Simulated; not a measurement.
# CsPbBr3 (Pm-3m): the gap under strain at three levels, part 2 of 4

Aim: how the gap of CsPbBr3 (Pm-3m) follows strain, by a semilocal functional, a hybrid and G0W0.

A semilocal functional, HSE06 and G0W0, plane waves, PAW. Known limits of the many-body steps: not at the basis limit; no spin-orbit coupling.

So far. Step 4 (Unstrained: G0W0): The gap on the mesh goes from 1.69 eV to 2.80 eV, a correction of +1.11 eV. Between the two edge states, bare exchange in place of the xc potential would open the gap by 5.13 eV, and correlation takes back 4.02 eV. Step 5 (Unstrained: HSE06): The gap stands +0.68 eV against PBE.

**7. Hydrostatic +3.0 %: PBE**

Level of this step: DFT, PBE, plane waves, PAW; PAW set soft_1.

The input, input.yaml:

```yaml
crystal:
  lattice:
    - [6.1270897446, 0.0, 0.0]
    - [0.0, 6.1270897446, 0.0]
    - [0.0, 0.0, 6.1270897446]
  atoms:
    - { symbol: Cs, position: [0.0, 0.0, 0.0] }
    - { symbol: Pb, position: [0.5, 0.5, 0.5] }
    - { symbol: Br, position: [0.5, 0.5, 0.0] }
    - { symbol: Br, position: [0.5, 0.0, 0.5] }
    - { symbol: Br, position: [0.0, 0.5, 0.5] }
kpoints:
  mp_grid: { grid: [4, 4, 4] }
  band_path:
    path: [[0.0, 0.0, 0.0], [0.0, 0.5, 0.0], [0.5, 0.5, 0.0], [0.5, 0.5, 0.5]]
    npoints: 1
hamiltonian:
  xc: pbe
  pseudopotentials: { kind: paw, paw: { folder: soft_1 } }
scf:
  occupations: { method: fermi_dirac, width: 0.02 }
  n_extra_bands: 5
output:
  eigenvalues: true
  forces: true
  stress: true
```

Launch:

```console
> dft run input.yaml --threads 3 --pin off --max-ram 92160MiB --backend cuda --events-out ev --progress --plain --runs-dir out --devices 1 --max-vram 13GiB
```

Numbers of over 12 decimals in the logs are rounded to 6 here.

The program printed:

```text
[...]
GPUs: using 1 of 1 available (devices: 1).
[...]
GPU FFT provider: cuFFT
GPU libraries: cuBLAS 13.8.2, cuFFT 12.4.0, cuSOLVER 12.3.4
Crystal: 5 atoms, lattice volume = 230.018 Å³
Basis set: ecut = 420 eV, 4457 PW (Γ), exchange–correlation on 90×90×90 points (8 copies of the dense FFT grid, shifted against one another)
[...]
k-point 0: bands = [... 18 lower, 0.8454, 0.9113, 0.9113, 0.9113, 5.7407, 7.0328, 7.0328, 7.7429, ... 1 higher]
  k-point 1: bands = [... 18 lower, 0.7991, 0.8733, 0.8733, 0.8909, 6.1272, 6.5451, 7.3420, 7.3973, ... 1 higher]
  k-point 2: bands = [... 18 lower, 0.7544, 0.8469, 0.8469, 1.1813, 4.9695, 7.0681, 7.4416, 7.4416, ... 1 higher]
  k-point 9: bands = [... 18 lower, 1.2262, 1.2262, 1.2262, 2.1960, 4.1646, 4.1646, 4.1646, 7.2251, ... 1 higher]
[key lines of the parts left out:]
SCF converged after 8 iterations
Free energy (F): -25935.814873 eV
Fermi energy:    3.169320 eV
P = ⅓ Tr σ = -0.9342 GPa (-9.342 kbar)
```

Wall time 6.4 s (1 × NVIDIA H100 80GB HBM3 (shared by 6 runs) with 3 threads of AMD EPYC 7R13 (Zen 3), shared host); peak memory 0.94 GiB.

This step gave:

```yaml
pressure: -0.9342 GPa
gap: 1.969 eV
valence_top_at: R
conduction_bottom_at: R
least_direct_gap: 1.969 eV
```

The gap is direct, at (0.500, 0.500, 0.500).

**8. Hydrostatic +3.0 %: G0W0**

This step: G0W0 on PBE, plane waves, PAW; PAW set soft_1.

input.yaml, the sections that differ from step 7:

```yaml
kpoints:
  mp_grid: { grid: [4, 4, 4] }
scf:
  occupations: { method: fixed }
gw:
  n_empty_bands: 791
  ecut_chi: 140
  qp_bands: [v2, c2]
  qp_kpoints: band_edges
  screening: { model: contour_deformation }
# crystal, hamiltonian: as in step 7
# output: removed
```

The program printed:

```text
GPUs: using 1 of 1 available (devices: 1).
[...]
GPU FFT provider: cuFFT
GPU libraries: cuBLAS 13.8.2, cuFFT 12.4.0, cuSOLVER 12.3.4
Crystal: 5 atoms, lattice volume = 230.018 Å³
Basis set: ecut = 420 eV, 4457 PW (Γ)
Bands: 27, of which v1, the nominal top of the filled ones, is band 22 counted from 1 (21 counted from 0)
Symmetry: 48 space group operations
[...]
k-points: 10 of 64
[...]
5    24      4.5925    -8.4594    -3.3027   -12.1129  0.7806     4.9458     4.9434  root
[...]
9    21      1.2262   -19.4191     2.5844   -15.5750  0.7344    -0.0870    -0.0335  root
     9    22      2.1960   -19.0211     0.9614   -17.1751  0.7634     1.2946     1.3114  root
     9    23      4.1646    -7.6913    -3.2286   -11.2415  0.7882     4.4881     4.4862  root
     9    24      4.1646    -7.6913    -3.2286   -11.2415  0.7882     4.4881     4.4862  root
[key lines of the parts left out:]
SCF converged after 8 iterations
Free energy (F): -25935.814907 eV
Fermi energy:    2.195976 eV
```

Elapsed: 32 s, on 1 × NVIDIA H100 80GB HBM3 (shared by 6 runs) with 3 threads; peak memory 3 GiB.

This step gave:

```yaml
bands_summed: 813
rpa_eps_infinity_on_this_mesh_eigenvalues: 4.506, 4.506, 4.506
plane_waves_in_the_screening_matrix: 847
g0w0_gap_on_the_mesh: 3.175 eV
k_of_the_valence_top: -0.5, -0.5, -0.5
k_of_the_conduction_bottom: -0.5, -0.5, -0.5
starting_gap_on_the_mesh: 1.969 eV
least_direct_g0w0_gap_on_the_computed_points: 3.175 eV
```

The gap on the mesh goes from 1.97 eV to 3.17 eV, a correction of +1.21 eV. Between the two edge states, bare exchange in place of the xc potential would open the gap by 5.40 eV, and correlation takes back 4.19 eV.

**9. Hydrostatic +3.0 %: HSE06**

This step: DFT, HSE06, plane waves, PAW; PAW set soft_1.

Changes to input.yaml since step 8:

```diff
@@ -12,5 +12,8 @@
 kpoints:
-  mp_grid: { grid: [4, 4, 4] }
+  mp_grid: { grid: [2, 2, 2] }
+  band_path:
+    path: [[0.0, 0.0, 0.0], [0.0, 0.5, 0.0], [0.5, 0.5, 0.0], [0.5, 0.5, 0.5]]
+    npoints: 1
 hamiltonian:
-  xc: pbe
+  xc: hse06
   pseudopotentials: { kind: paw, paw: { folder: soft_1 } }
@@ -18,7 +21,4 @@
   occupations: { method: fixed }
-gw:
-  n_empty_bands: 791
-  ecut_chi: 140
-  qp_bands: [v2, c2]
-  qp_kpoints: band_edges
-  screening: { model: contour_deformation }
+  n_extra_bands: 5
+output:
+  eigenvalues: true
```

The program printed:

```text
[...]
GPUs: using 1 of 1 available (devices: 1).
[...]
GPU FFT provider: cuFFT
GPU libraries: cuBLAS 13.8.2, cuFFT 12.4.0, cuSOLVER 12.3.4
Crystal: 5 atoms, lattice volume = 230.018 Å³
Basis set: ecut = 420 eV, 4457 PW (Γ)
Bands: 27, of which v1, the nominal top of the filled ones, is band 22 counted from 1 (21 counted from 0)
Symmetry: 48 space group operations
[...]
k-points: 4 of 8
[...]
E sigma→0 (E₀):  -25949.546526 eV
Fermi energy:    1.670207 eV
[...]
--- Band table (eV) ---
  k-point 0: bands = [... 18 lower, 0.0392, 0.1287, 0.1287, 0.1287, 6.0355, 7.3551, 7.3551, 8.0859, ... 1 higher]
  k-point 1: bands = [... 18 lower, -0.0479, 0.0547, 0.0547, 0.5071, 5.1866, 7.4120, 7.8244, 7.8244, ... 1 higher]
  k-point 2: bands = [... 18 lower, -0.1408, -0.1408, 0.4479, 1.1025, 4.7859, 4.7859, 7.4529, 8.2761, ... 1 higher]
  k-point 3: bands = [... 18 lower, 0.4557, 0.4557, 0.4557, 1.6702, 4.3412, 4.3412, 4.3412, 7.5549, ... 1 higher]
[key lines of the parts left out:]
Free energy (F): -25949.546526 eV
```

The job ended after 16 s (1 × NVIDIA H100 80GB HBM3 (shared by 6 runs) with 3 threads; peak memory 1.1 GiB; 20 s of CPU time).

This step gave:

```yaml
gap: 2.671 eV
valence_top_at: R
conduction_bottom_at: R
least_direct_gap: 2.671 eV
```

The gap stands +0.70 eV against PBE.

**10. Hydrostatic +4.0 %: relaxing the ions**

This step: DFT, PBE, plane waves, PAW; PAW set soft_1.

The cell differs from the one that the last finished run ended in (a 6.127 → 6.187 Å, b 6.127 → 6.187 Å, c 6.127 → 6.187 Å).

The input, input.yaml:

```yaml
crystal:
  lattice:
    - [6.1865760528, 0.0, 0.0]
    - [0.0, 6.1865760528, 0.0]
    - [0.0, 0.0, 6.1865760528]
  atoms:
    - { symbol: Cs, position: [0.0, 0.0, 0.0] }
    - { symbol: Pb, position: [0.5, 0.5, 0.5] }
    - { symbol: Br, position: [0.5, 0.5, 0.0] }
    - { symbol: Br, position: [0.5, 0.0, 0.5] }
    - { symbol: Br, position: [0.0, 0.5, 0.5] }
kpoints:
  mp_grid: { grid: [4, 4, 4] }
hamiltonian:
  xc: pbe
  pseudopotentials: { kind: paw, paw: { folder: soft_1 } }
scf:
  occupations: { method: fermi_dirac, width: 0.02 }
relax:
  f_tol: 0.01
```

The program printed:

```text
GPUs: using 1 of 1 available (devices: 1).
[...]
GPU FFT provider: cuFFT
GPU libraries: cuBLAS 13.8.2, cuFFT 12.4.0, cuSOLVER 12.3.4
Crystal: 5 atoms, lattice volume = 236.783 Å³
Basis set: ecut = 420 eV, 4625 PW (Γ), exchange–correlation on 90×90×90 points (8 copies of the dense FFT grid, shifted against one another)
Bands: 27, of which v1, the nominal top of the filled ones, is band 22 counted from 1 (21 counted from 0)
[...]
--- Relaxed structure (1 steps of the walk, 1 accepted, 0 SCFs on fresh bases) ---
  F+E_penalty+E_count = -25935.76725543 eV   max|allowed force component| = 1.981e-24 eV/Å
  atoms:
    - { symbol: Cs, position: [0.0, 0.0, 0.0] }
    - { symbol: Pb, position: [0.500000, 0.500000, 0.500000] }
    - { symbol: Br, position: [0.500000, 0.500000, 0.0] }
    - { symbol: Br, position: [0.500000, 0.0, 0.500000] }
    - { symbol: Br, position: [0.0, 0.500000, 0.500000] }
[key lines of the parts left out:]
SCF converged after 8 iterations
Free energy (F): -25935.767255 eV
Fermi energy:    2.869412 eV
```

The job ended after 6.8 s (1 × NVIDIA H100 80GB HBM3 (shared by 6 runs) with 3 threads; peak memory 0.95 GiB).

The forces vanish from the start, and no atom moves.

**11. Hydrostatic +4.0 %: PBE**

Changes to input.yaml since step 10:

```diff
@@ -13,2 +13,5 @@
   mp_grid: { grid: [4, 4, 4] }
+  band_path:
+    path: [[0.0, 0.0, 0.0], [0.0, 0.5, 0.0], [0.5, 0.5, 0.0], [0.5, 0.5, 0.5]]
+    npoints: 1
 hamiltonian:
@@ -18,3 +21,6 @@
   occupations: { method: fermi_dirac, width: 0.02 }
-relax:
-  f_tol: 0.01
+  n_extra_bands: 5
+output:
+  eigenvalues: true
+  forces: true
+  stress: true
```

The program printed:

```text
[...]
GPUs: using 1 of 1 available (devices: 1).
[...]
GPU FFT provider: cuFFT
GPU libraries: cuBLAS 13.8.2, cuFFT 12.4.0, cuSOLVER 12.3.4
Crystal: 5 atoms, lattice volume = 236.783 Å³
Basis set: ecut = 420 eV, 4625 PW (Γ), exchange–correlation on 90×90×90 points (8 copies of the dense FFT grid, shifted against one another)
[...]
k-point 0: bands = [... 18 lower, 0.6684, 0.7250, 0.7250, 0.7250, 5.5056, 6.8348, 6.8348, 7.4477, ... 1 higher]
  k-point 1: bands = [... 18 lower, 0.6257, 0.6910, 0.6910, 0.6975, 5.8243, 6.2301, 7.1282, 7.1803, ... 1 higher]
  k-point 2: bands = [... 18 lower, 0.5844, 0.6683, 0.6683, 0.9312, 4.6574, 6.8056, 7.0612, 7.0612, ... 1 higher]
  k-point 9: bands = [... 18 lower, 1.0281, 1.0281, 1.0281, 1.8601, 3.9007, 3.9007, 3.9007, 6.9821, ... 1 higher]
[key lines of the parts left out:]
SCF converged after 8 iterations
Free energy (F): -25935.767255 eV
Fermi energy:    2.869412 eV
P = ⅓ Tr σ = -1.3104 GPa (-13.104 kbar)
```

Run time: 5.1 s. Hardware: 1 × NVIDIA H100 80GB HBM3 (shared by 6 runs) with 3 threads; peak memory 0.95 GiB; 4.8 s of CPU time.

Numbers from this step:

* pressure: -1.310 GPa
* gap: 2.041 eV
* valence top at: R
* conduction bottom at: R
* least direct gap: 2.041 eV

The gap is direct, at (0.500, 0.500, 0.500).

**12. Hydrostatic +4.0 %: G0W0**

This step: G0W0 on PBE, plane waves, PAW; PAW set soft_1.

input.yaml, the sections that differ from step 11:

```yaml
kpoints:
  mp_grid: { grid: [4, 4, 4] }
scf:
  occupations: { method: fixed }
gw:
  n_empty_bands: 791
  ecut_chi: 140
  qp_bands: [v2, c2]
  qp_kpoints: band_edges
  screening: { model: contour_deformation }
# crystal, hamiltonian: as in step 11
# output: removed
```

The program printed:

```text
GPUs: using 1 of 1 available (devices: 1).
[...]
GPU FFT provider: cuFFT
GPU libraries: cuBLAS 13.8.2, cuFFT 12.4.0, cuSOLVER 12.3.4
Crystal: 5 atoms, lattice volume = 236.783 Å³
Basis set: ecut = 420 eV, 4625 PW (Γ)
Bands: 27, of which v1, the nominal top of the filled ones, is band 22 counted from 1 (21 counted from 0)
Symmetry: 48 space group operations
[...]
k-points: 10 of 64
[...]
5    24      4.3032    -8.3559    -3.2852   -11.9996  0.7790     4.6643     4.6617  root
[...]
9    21      1.0281   -19.3869     2.5937   -15.5332  0.7318    -0.2866    -0.2319  root
     9    22      1.8602   -18.9732     1.0330   -17.0401  0.7602     0.9421     0.9600  root
     9    23      3.9007    -7.5987    -3.2161   -11.1462  0.7866     4.2341     4.2320  root
     9    24      3.9007    -7.5987    -3.2161   -11.1462  0.7866     4.2341     4.2320  root
[key lines of the parts left out:]
SCF converged after 8 iterations
Free energy (F): -25935.767301 eV
Fermi energy:    1.860161 eV
```

Run time: 50 s. Hardware: 1 × NVIDIA H100 80GB HBM3 (shared by 6 runs) with 3 threads; peak memory 3.2 GiB.

This step gave:

```yaml
bands_summed: 813
rpa_eps_infinity_on_this_mesh_eigenvalues: 4.345, 4.345, 4.345
plane_waves_in_the_screening_matrix: 895
g0w0_gap_on_the_mesh: 3.272 eV
k_of_the_valence_top: -0.5, -0.5, -0.5
k_of_the_conduction_bottom: -0.5, -0.5, -0.5
starting_gap_on_the_mesh: 2.041 eV
least_direct_g0w0_gap_on_the_computed_points: 3.272 eV
```

The gap on the mesh goes from 2.04 eV to 3.27 eV, a correction of +1.23 eV. Between the two edge states, bare exchange in place of the xc potential would open the gap by 5.48 eV, and correlation takes back 4.25 eV.

**13. Hydrostatic +4.0 %: HSE06**

This step: DFT, HSE06, plane waves, PAW; PAW set soft_1.

The input, input.yaml:

```yaml
crystal:
  lattice:
    - [6.1865760528, 0.0, 0.0]
    - [0.0, 6.1865760528, 0.0]
    - [0.0, 0.0, 6.1865760528]
  atoms:
    - { symbol: Cs, position: [0.0, 0.0, 0.0] }
    - { symbol: Pb, position: [0.5, 0.5, 0.5] }
    - { symbol: Br, position: [0.5, 0.5, 0.0] }
    - { symbol: Br, position: [0.5, 0.0, 0.5] }
    - { symbol: Br, position: [0.0, 0.5, 0.5] }
kpoints:
  mp_grid: { grid: [2, 2, 2] }
  band_path:
    path: [[0.0, 0.0, 0.0], [0.0, 0.5, 0.0], [0.5, 0.5, 0.0], [0.5, 0.5, 0.5]]
    npoints: 1
hamiltonian:
  xc: hse06
  pseudopotentials: { kind: paw, paw: { folder: soft_1 } }
scf:
  occupations: { method: fixed }
  n_extra_bands: 5
output:
  eigenvalues: true
  write_density: true
  write_potential: true
  elf: true
  volumetric_format: npy
```

The program printed:

```text
[...]
GPUs: using 1 of 1 available (devices: 1).
[...]
GPU FFT provider: cuFFT
GPU libraries: cuBLAS 13.8.2, cuFFT 12.4.0, cuSOLVER 12.3.4
Crystal: 5 atoms, lattice volume = 236.783 Å³
Basis set: ecut = 420 eV, 4625 PW (Γ)
Bands: 27, of which v1, the nominal top of the filled ones, is band 22 counted from 1 (21 counted from 0)
Symmetry: 48 space group operations
[...]
k-points: 4 of 8
[...]
E sigma→0 (E₀):  -25949.516230 eV
Fermi energy:    1.323397 eV
[...]
--- Band table (eV) ---
  k-point 0: bands = [... 18 lower, -0.1356, -0.0561, -0.0561, -0.0561, 5.7978, 7.1577, 7.1577, 7.8656, ... 1 higher]
  k-point 1: bands = [... 18 lower, -0.2157, -0.1221, -0.1221, 0.2540, 4.8672, 7.1461, 7.4347, 7.4347, ... 1 higher]
  k-point 2: bands = [... 18 lower, -0.3052, -0.3052, 0.2506, 0.8007, 4.4907, 4.4907, 7.0887, 8.0263, ... 1 higher]
  k-point 3: bands = [... 18 lower, 0.2578, 0.2578, 0.2578, 1.3234, 4.0726, 4.0726, 4.0726, 7.3107, ... 1 higher]
[key lines of the parts left out:]
Free energy (F): -25949.516230 eV
```

Wall time 16 s (1 × NVIDIA H100 80GB HBM3 (shared by 6 runs) with 3 threads); peak memory 1.1 GiB.

This step gave:

| Property | Result |
| --- | --- |
| gap | 2.749 eV |
| valence top at | R |
| conduction bottom at | R |
| least direct gap | 2.749 eV |

The gap stands +0.71 eV against PBE.

**14. Uniaxial along z +2.0 %: relaxing the ions**

This step: DFT, PBE, plane waves, PAW; PAW set soft_1.

The cell differs from the one that the last finished run ended in (a 6.187 → 5.949 Å, b 6.187 → 5.949 Å, c 6.187 → 6.068 Å).

The input, input.yaml:

```yaml
crystal:
  lattice:
    - [5.94863082, 0.0, 0.0]
    - [0.0, 5.94863082, 0.0]
    - [0.0, 0.0, 6.0676034364]
  atoms:
    - { symbol: Cs, position: [0.0, 0.0, 0.0] }
    - { symbol: Pb, position: [0.5, 0.5, 0.5] }
    - { symbol: Br, position: [0.5, 0.5, 0.0] }
    - { symbol: Br, position: [0.5, 0.0, 0.5] }
    - { symbol: Br, position: [0.0, 0.5, 0.5] }
kpoints:
  mp_grid: { grid: [4, 4, 4] }
hamiltonian:
  xc: pbe
  pseudopotentials: { kind: paw, paw: { folder: soft_1 } }
scf:
  occupations: { method: fermi_dirac, width: 0.02 }
relax:
  f_tol: 0.01
output:
  write_density: true
  write_potential: true
  elf: true
  volumetric_format: npy
```

The program printed:

```text
GPUs: using 1 of 1 available (devices: 1).
[...]
GPU FFT provider: cuFFT
GPU libraries: cuBLAS 13.8.2, cuFFT 12.4.0, cuSOLVER 12.3.4
Crystal: 5 atoms, lattice volume = 214.709 Å³
Basis set: ecut = 420 eV, 4197 PW (Γ), exchange–correlation on 80×80×90 points (8 copies of the dense FFT grid, shifted against one another)
Bands: 27, of which v1, the nominal top of the filled ones, is band 22 counted from 1 (21 counted from 0)
[...]
k-point 17: bands = [... 18 lower, 1.7202, 1.7202, 1.7364, 3.0653, 4.7402, 4.8600, 4.8600, 7.8239, ... 1 higher]
--- Relaxed structure (1 steps of the walk, 1 accepted, 0 SCFs on fresh bases) ---
  F+E_penalty+E_count = -25935.84646078 eV   max|allowed force component| = 4.216e-26 eV/Å
  atoms:
    - { symbol: Cs, position: [0.0, 0.0, 0.0] }
    - { symbol: Pb, position: [0.5, 0.5, 0.500000] }
    - { symbol: Br, position: [0.5, 0.5, 0.0] }
    - { symbol: Br, position: [0.5, 0.0, 0.500000] }
    - { symbol: Br, position: [0.0, 0.5, 0.500000] }
[key lines of the parts left out:]
SCF converged after 8 iterations
Free energy (F): -25935.846461 eV
Fermi energy:    3.902705 eV
```

Run time: 7.4 s. Hardware: 1 × NVIDIA H100 80GB HBM3 (shared by 6 runs) with 3 threads; peak memory 0.98 GiB; 6 s of CPU time.

The forces vanish from the start, and no atom moves.

**15. Uniaxial along z +2.0 %: PBE**

input.yaml, the sections that differ from step 14:

```yaml
kpoints:
  mp_grid: { grid: [4, 4, 4] }
  band_path:
    path: [[0.0, 0.0, 0.0], [0.0, 0.5, 0.0], [0.5, 0.5, 0.0], [0.5, 0.5, 0.5]]
    npoints: 1
scf:
  occupations: { method: fermi_dirac, width: 0.02 }
  n_extra_bands: 5
output:
  eigenvalues: true
  forces: true
  stress: true
# crystal, hamiltonian: as in step 14
# relax: removed
```

The program printed:

```text
[...]
GPUs: using 1 of 1 available (devices: 1).
[...]
GPU FFT provider: cuFFT
GPU libraries: cuBLAS 13.8.2, cuFFT 12.4.0, cuSOLVER 12.3.4
Crystal: 5 atoms, lattice volume = 214.709 Å³
Basis set: ecut = 420 eV, 4197 PW (Γ), exchange–correlation on 80×80×90 points (8 copies of the dense FFT grid, shifted against one another)
[...]
k-point 0: bands = [... 18 lower, 1.2986, 1.3818, 1.3846, 1.3846, 6.3297, 7.5010, 7.5426, 8.2350, ... 1 higher]
  k-point 1: bands = [... 18 lower, 1.2522, 1.3324, 1.3324, 1.3866, 6.7920, 7.2743, 7.8702, 7.8858, ... 1 higher]
  k-point 2: bands = [... 18 lower, 1.1916, 1.2938, 1.2938, 1.7595, 5.7133, 7.6764, 8.3257, 8.3802, ... 1 higher]
  k-point 17: bands = [... 18 lower, 1.7202, 1.7202, 1.7364, 3.0653, 4.7402, 4.8600, 4.8600, 7.8239, ... 1 higher]
[key lines of the parts left out:]
SCF converged after 8 iterations
Free energy (F): -25935.846461 eV
Fermi energy:    3.902705 eV
P = ⅓ Tr σ = 0.2314 GPa (2.314 kbar)
```

The job ended after 6.8 s (1 × NVIDIA H100 80GB HBM3 (shared by 6 runs) with 3 threads; peak memory 0.94 GiB).

This step gave:

```yaml
pressure: 0.2314 GPa
gap: 1.675 eV
valence_top_at: R
conduction_bottom_at: R
least_direct_gap: 1.675 eV
```

The gap is direct, at (0.500, 0.500, 0.500).

(Continued in part 3 of 4.)

[Paths, hosts, dates, memory and timing lines, banners, echoed tables and standing remarks are left out of the program output.]

[Logs are printed without paths, hosts, clocks, repeated set-up lines and the standing remarks that a program may print on its own settings, such as how far it seeks lower states.]

[Runs of the session that timed out or met a known fault of the program may be left out.]

[Cells called generated may have been cut or substituted from an entry of the Crystallography Open Database or the Materials Project.]

[Hosts, paths, dates, database ids (printed as entryN), source tags and the programs' standing remarks are cut or masked in the printed files.]
